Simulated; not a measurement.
# Bands by layer and vacuum level of the (001) face of NaBi (6-atom slab)

How far below the vacuum do the levels of the (001) face of NaBi (6-atom slab) lie, and where along the normal do they sit?

Program: an electronic-structure code. Level of theory: DFT, PBEsol, plane-wave PAW, default files, scalar-relativistic, in the first sound run; inputs show where later runs differ. Results are calculated unless marked as measured.

This is a report of a sequence of runs, with most program output left out.

## 1. The structure

It takes space group P4/mmm (No. 123, tetragonal). The conventional cell has a = 3.405 Å, b = 3.405 Å, c = 4.867 Å, α = 90.00°, β = 90.00°, γ = 90.00°. Bi has 4 Bi at 3.41 Å and 8 Na at 3.42 Å nearest. Na has 4 Na at 3.41 Å and 8 Bi at 3.42 Å nearest. Farther neighbours are not listed.

## 2. The crystal that the slab is cut from

The crystal itself, as given and without relaxation, is the reference for what the surface changes.

File input.yaml:

```yaml
crystal:
  lattice:
    - [3.40520362, 0.0, 0.0]
    - [0.0, 3.40520362, 0.0]
    - [0.0, 0.0, 4.86713862]
  atoms:
    - { symbol: Bi, position: [0.0, 0.0, 0.0] }
    - { symbol: Na, position: [0.5, 0.5, 0.5] }
kpoints:
  mp_grid: { grid: [8, 8, 6] }
scf:
  occupations: { method: fermi_dirac, width: 0.05 }
  n_extra_bands: 4
hamiltonian:
  xc: pbesol
  pseudopotentials: { kind: paw }
output:
  forces: true
  stress: true
```

Command:

```sh
dft run input.yaml --threads 4 --pin off --max-ram 8192MiB --backend cpu --events-out ev --progress --plain --runs-dir out
```

Run time: 1.2 s. Hardware: 4 threads of Arm Neoverse V2, shared host; peak memory 0.36 GiB; 2.7 s of CPU time.

Numbers from this step:

| Property | Result |
| --- | --- |
| free energy | -13718.5208 eV |
| energy at zero smearing | -13718.5172 eV |
| smearing term TS | 0.007097 eV |
| Fermi energy | 7.560 eV |
| symmetry operations | 16 |
| pressure | -0.6192 GPa |

The run ends at a pressure of -0.62 GPa.

## 3. Relaxation

System of this step: NaBi. The cell holds 6 atoms: 3 Bi and 3 Na. Its edges and angles: a = 3.405 Å, b = 3.405 Å, c = 28.168 Å, α = 90.0°, β = 90.0°, γ = 90.0°. It derives from NaBi. How the cell was made: stoichiometric; faces unlike. Regions: L1, 1 atom (1 Bi); L2, 1 atom (1 Na); L3, 1 atom (1 Bi); mid, 1 atom (1 Na); rest, 2 atoms (1 Bi and 1 Na). Vacuum lies along c.

The cut or typed positions aren't at rest, and spectra shift with geometry, so the relaxation comes first. 3 atoms are held to stand for the bulk. A dipole correction cancels the field between unlike faces.

File input.yaml:

```yaml
crystal:
  lattice:
    - [3.40520362, 0.0, 0.0]
    - [0.0, 3.40520362, 0.0]
    - [0.0, 0.0, 28.16784655]
  atoms:
    - { symbol: Bi, position: [1.0, 1.0, 0.715988228] }
    - { symbol: Na, position: [0.5, 0.5, 0.629592937] }
    - { symbol: Bi, position: [1.0, 1.0, 0.543197646] }
    - { symbol: Na, position: [0.5, 0.5, 0.456802354] }
    - { symbol: Bi, position: [1.0, 1.0, 0.370407063] }
    - { symbol: Na, position: [0.5, 0.5, 0.284011772] }
kpoints:
  mp_grid: { grid: [10, 10, 1] }
scf:
  occupations: { method: fermi_dirac, width: 0.05 }
  n_extra_bands: 8
hamiltonian:
  xc: pbesol
  pseudopotentials: { kind: paw }
output:
  forces: true
  write_potential: true
  volumetric_format: []
efield:
  axis: 3
  dipole_correction: true
relax:
  f_tol: 0.03
  max_steps: 45
  constraints: [{ sites: [3, 4, 5] }]
```

Wall time 11 s (4 threads); peak memory 0.7 GiB; 40 s of CPU time.

Step by step:

```tsv
step	energy less that of the first step (eV)	largest force component (eV/Å)
1	0.0000	0.0503
2	-0.0011	0.0145
```

Forces are held to the 8 operations that the run works with; a distortion that breaks them can't arise in this run.

The atoms that moved most (Å):

```tsv
atom	dx	dy	dz	length
Bi3	0.000	0.000	-0.026	0.026
Na2	0.000	0.000	-0.017	0.017
```

The relaxed structure:

```xyz
6
Lattice="3.4052 0.0000 0.0000 0.0000 3.4052 0.0000 0.0000 0.0000 28.1678" Properties=species:S:1:pos:R:3
Bi    3.4052    3.4052   20.1667
Na    1.7026    1.7026   17.7175
Bi    3.4052    3.4052   15.2748
Na    1.7026    1.7026   12.8671
Bi    3.4052    3.4052   10.4336
Na    1.7026    1.7026    8.0000
```

Numbers from this step:

* free energy: -41154.5832 eV
* energy at zero smearing: -41154.5687 eV
* smearing term TS: 0.02911 eV
* Fermi energy: 2.111 eV
* symmetry operations: 8
* work function, upper face: 4.750 eV
* work function, lower face: 3.009 eV

## 4. Layer-resolved bands, DOS and potential

This is the main run. States are solved along the surface zone's path and weighed by where they lie along the normal, since photoemission sees the top layers.

File input.yaml:

```yaml
crystal:
  lattice:
    - [3.40520362, 0.0, 0.0]
    - [0.0, 3.40520362, 0.0]
    - [0.0, 0.0, 28.16784655]
  atoms:
    - { symbol: Bi, position: [1.0, 1.0, 0.715946881] }
    - { symbol: Na, position: [0.5, 0.5, 0.6289978688] }
    - { symbol: Bi, position: [1.0, 1.0, 0.5422788249] }
    - { symbol: Na, position: [0.5, 0.5, 0.456802354] }
    - { symbol: Bi, position: [1.0, 1.0, 0.370407063] }
    - { symbol: Na, position: [0.5, 0.5, 0.284011772] }
kpoints:
  mp_grid: { grid: [12, 12, 1] }
scf:
  occupations: { method: fermi_dirac, width: 0.05 }
  n_extra_bands: 8
hamiltonian:
  xc: pbesol
  pseudopotentials: { kind: paw }
output:
  forces: true
  write_potential: true
  volumetric_format: []
  efg: { contact_densities: true }
  dos:
    projected: true
    de: 0.05
    e_range: [-30, 12]
    method: { smearing: { sigma: 0.15, scheme: gaussian } }
  eigenstates:
    kpoints:
      - [0.5, 0.5, 0.0]
      - [0.475, 0.475, 0.0]
      - [0.45, 0.45, 0.0]
      - [0.425, 0.425, 0.0]
      - [0.4, 0.4, 0.0]
      - [0.375, 0.375, 0.0]
      # [... 40 more points ...]
      - [0.5, 0.42857143, 0.0]
      - [0.5, 0.46428571, 0.0]
    e_range: [-8.0, 4.0]
    unfold:
      supercell_matrix: [[1, 0, 0], [0, 1, 0], [0, 0, 1]]
      layers:
        axis: 3
        edges: [0.142006, 0.413605, 0.435204, 0.564796, 0.586395, 0.857994]
efield:
  axis: 3
  dipole_correction: true
```

Elapsed: 25 s, on 4 threads; peak memory 0.97 GiB; 95 s of CPU time.

This step gave:

| Quantity | Value |
| --- | --- |
| free energy | -41154.6222 eV |
| energy at zero smearing | -41154.6115 eV |
| smearing term TS | 0.02153 eV |
| Fermi energy | 2.145 eV |
| zero of energy | Fermi level |
| share of occupied states in no projected shell | 0.0035 of the occupied states in the window |
| DOS at the Fermi level | 2.684 states/eV/cell |
| work function, upper face | 4.800 eV |
| work function, lower face | 2.957 eV |

A(k,E), total over k along the path and E. Zero: Fermi level.

Ten even steps from '_' (0.0 eV⁻¹) to '@' (7.3 eV⁻¹), each cell a mean:
```
::--::______......::==%%@@##++--..__::..__....::__==::----::
--..__..______..::..**##--==..__..::....::__..++++..::__..--
________..________++**____..--::..____..--==------..________
::::..____..____::**--::::::--________..::::::::--____..::::
..__....__......**==________....____....________::::....__..
..::......__..##**____________::__....__________..==....::..
::::......::==**::____________----..____..::::::..::--..::::
____::..::++%%==..::::......::::::__..::..______..::==::____
______--++##==::________..______--::..__..::::::..::==..____
__..==++%%**..__::..__________..==::..::..__..::::____==::__
==++**%%==::....____..::::::..____==::::::::..________--**++
@@%%++______....::..____________::--==____________..::::**@@
______________......::::::::::....::--..________::::----____
________________..::..______..::..__..--::::::::--==..______
____________________..::::::..________::==--====::__________
________________________________________....________________
____________________________________________________________
____________________________________________________________
____________________________________________________________
____________________________________________________________
____________________________________________________________
____________________________________________________________
```
Columns: k along the path (Å⁻¹) from 0 to 3.15; rows upwards: E (eV) from -7.7 to 3.18.

A(k,E), top over k along the path and E. Zero: Fermi level.

Ten even steps from '_' (0.0 eV⁻¹) to '@' (3.3 eV⁻¹), each cell a mean:
```
____________..____..++**..::....____::..__..__--__..________
________________..::**....::..____..__....__..::--__________
__________________**::______--..________......__..__________
----..__________++==........::..________________::____..----
..__::::______::**________________________________==--::__..
........::__..**..____________--________________::--........
____......--##::________________::______::----==::..--______
________::@@++..________________..__::--::______....==..____
______--%%--..::________________--==::__........____..--____
..::%%@@--....__--::__________::----....______________::==..
@@@@--..____....____::------::..__::::________________--##@@
________________..______________....==____________::++::____
__________________..............______--______..==--________
______________________________________..==++====____________
____________________________________________________________
____________________________________________________________
____________________________________________________________
____________________________________________________________
____________________________________________________________
____________________________________________________________
____________________________________________________________
____________________________________________________________
```
Columns: k along the path (Å⁻¹) from 0 to 3.15; rows upwards: E (eV) from -7.7 to 3.18.

A(k,E), middle over k along the path and E. Zero: Fermi level.

Ten even steps from '_' (0.00 eV⁻¹) to '@' (2.95 eV⁻¹), each cell a mean:
```
::::..______..________**@@**--..____..______..____....::--::
::..__________....__====__::______......______--..__..__..::
__________________::==____..::....____..........::__________
__________________==::......::____________........__________
________________----________..__________________::__________
______________::++________________________________--________
::..________..++..____________::______________..__....__..::
____..__....++::________________..________________..::..____
______....**--..________________....______......__..--______
______..##==____..______________::..__..____......____--____
__..**%%--..__________......______--__......__________::--..
%%%%==______..____________________::--________________::**%%
______________....______________....--____________..--::____
__________________..__________....__..--________--==..______
____________________..........________::==--====..__________
__________________________________________..________________
____________________________________________________________
____________________________________________________________
____________________________________________________________
____________________________________________________________
____________________________________________________________
____________________________________________________________
```
Columns: k along the path (Å⁻¹) from 0 to 3.15; rows upwards: E (eV) from -7.7 to 3.18.

A(k,E), bottom over k along the path and E. Zero: Fermi level.

Ten even steps from '_' (0.00 eV⁻¹) to '@' (3.36 eV⁻¹), each cell a mean:
```
..--==______..____....==@@**++--..__....__......__==--==--..
--..__--______....__--##::--..__........::__..++++::--__..--
______..--________::**____..::....____..--**++==--::________
__________::______==--::::::::________..====----::__________
..________..::__--==________..______::::________::________..
......______..++**__________....__::::____________..__......
::......______==--____________--==::______________::::....::
____......__++==..------::----==..______________..::--..____
______....++==..______..::..____::______....::::__::==______
________****..__________________::__....____......____--____
____--%%++::....__________________--........__________::::__
@@@@**..____......______________..::::________________..**@@
______________....................::::______________--==..__
________________......________....__..::________::==..______
____________________....::::..________::--::====::__________
________________________________________..::..______________
____________________________________________________________
____________________________________________________________
____________________________________________________________
____________________________________________________________
____________________________________________________________
____________________________________________________________
```
Columns: k along the path (Å⁻¹) from 0 to 3.15; rows upwards: E (eV) from -7.7 to 3.18.

Peaks of A(k,E) at the labelled points: for each region the eleven nearest the zero at most, each over 6 % of that point's highest, and the highest may be left out; weight and spread sum the levels within three half widths or 0.3 eV, so near peaks share levels. Peaks of the spectral function, the first 40 of 86 rows:

```tsv
point	weight on	E (eV)	A (1/eV)	weight near the peak	rms spread of levels (eV)
M	total	-2.56	14.23	4	0.071
M	total	-2.42	14.3	4	0.071
M	total	-1.9	12.51	2	0
M	total	0.06	6.272	1	0
M	total	0.74	6.294	1	0
M	total	1.58	6.214	1	0
M	total	2.48	6.523	1	0
M	total	2.78	6.62	1	0
M	top	-2.42	0.853	0.135	0.053
M	top	-1.9	12.16	1.974	0
M	top	0.06	0.894	0.14	0
M	top	0.74	2.232	0.355	0
M	top	1.58	4.402	0.714	0
M	top	2.78	0.77	0.114	0
M	middle	-2.56	3.067	1.608	0.058
M	middle	-2.42	8.319	1.608	0.058
M	middle	0.06	2.011	0.322	0
M	middle	0.74	0.966	0.152	0
M	middle	1.58	1.02	0.163	0
M	middle	2.48	1.87	0.284	0
M	middle	2.78	2.847	0.437	0
M	bottom	-2.56	9.864	1.882	0.056
M	bottom	-2.42	3.471	1.882	0.056
M	bottom	0.06	2.274	0.363	0
M	bottom	0.74	2.357	0.376	0
M	bottom	2.48	3.703	0.578	0
M	bottom	2.78	2.198	0.326	0
Γ	total	-3.96	6.384	1	0
Γ	total	-3.18	6.384	1	0
Γ	total	-2.04	6.398	1	0
Γ	total	-0.76	6.362	1	0
Γ	total	1.48	6.376	1	0
Γ	total	2.5	6.667	1	0
Γ	total	2.94	14.8	4	0.061
Γ	total	3.06	14.86	4	0.061
Γ	top	-3.96	0.834	0.129	0
Γ	top	-3.18	2.396	0.376	0
Γ	top	-2.04	4.359	0.684	0
Γ	top	1.48	1.821	0.286	0
Γ	top	2.5	1.625	0.249	0
```

The DOS has structure finer than the step of the table below, so its rows give means over 2 eV, whole bins alone (the curve runs from -26.9 to 3.27 eV). Peaks (eV: height): total -24.9: 21.1, -24.2: 23.3, -22.4: 75.0; Bi 6p -1.2: 3.47, -0.7: 2.95, 0.3: 2.78, 0.9: 2.16; Bi 6s -10.2: 2.99; Na 3s 1.4: 1.07, 2.1: 1.02, 2.8: 1.35, 3.2: 1.20; Na 3p* 2.8: 1.63.

* holds the states left over by the projection beside any projected weight of its own. DOS against E, zero at the Fermi level; means over each step; values in states/eV/cell:

```tsv
E (eV)	total	Bi 6p	Bi 6s	Na 3s	Na 3p*	Bi 5d	Na 2p
-24	7.97	0.00758	5.5e-4	0.00275	0	0.00430	7.95
-22	15.0	0.00459	0.00139	0.00168	0.00199	15.0	0.00158
-20	0	0	0	0	0	0	0
-18	0	0	0	0	0	0	0
-16	0	0	0	0	0	0	0
-14	0	0	0	0	0	0	0
-12	0.697	0.0355	0.578	0.0821	0.00117	3.5e-4	0
-10	2.16	0.138	1.96	0.0549	0.00356	0.00117	0
-8	0.141	0.00376	0.137	6.1e-5	1.6e-4	0	0
-6	0	0	0	0	0	0	0
-4	1.06	0.909	0.0172	0.127	0.00662	4.1e-4	0
-2	3.42	2.96	0.112	0.290	0.0557	0.00205	0
0	2.83	2.26	0.0924	0.347	0.126	0.00165	0
2	2.74	1.26	0.0606	0.790	0.626	0.00135	0
```

(Continued in part 2 of 3.)

[Logs are printed without paths, hosts, clocks, repeated set-up lines and the standing remarks that a program may print on its own settings, such as how far it seeks lower states.]

[Hosts, paths, dates, database ids (printed as entryN), source tags and the programs' standing remarks are cut or masked in the printed files.]

[Maps of the electrostatic potential energy from the program leave out the sawtooth potential of an applied field or a dipole correction, so their vacuum need not be flat; work functions include it.]
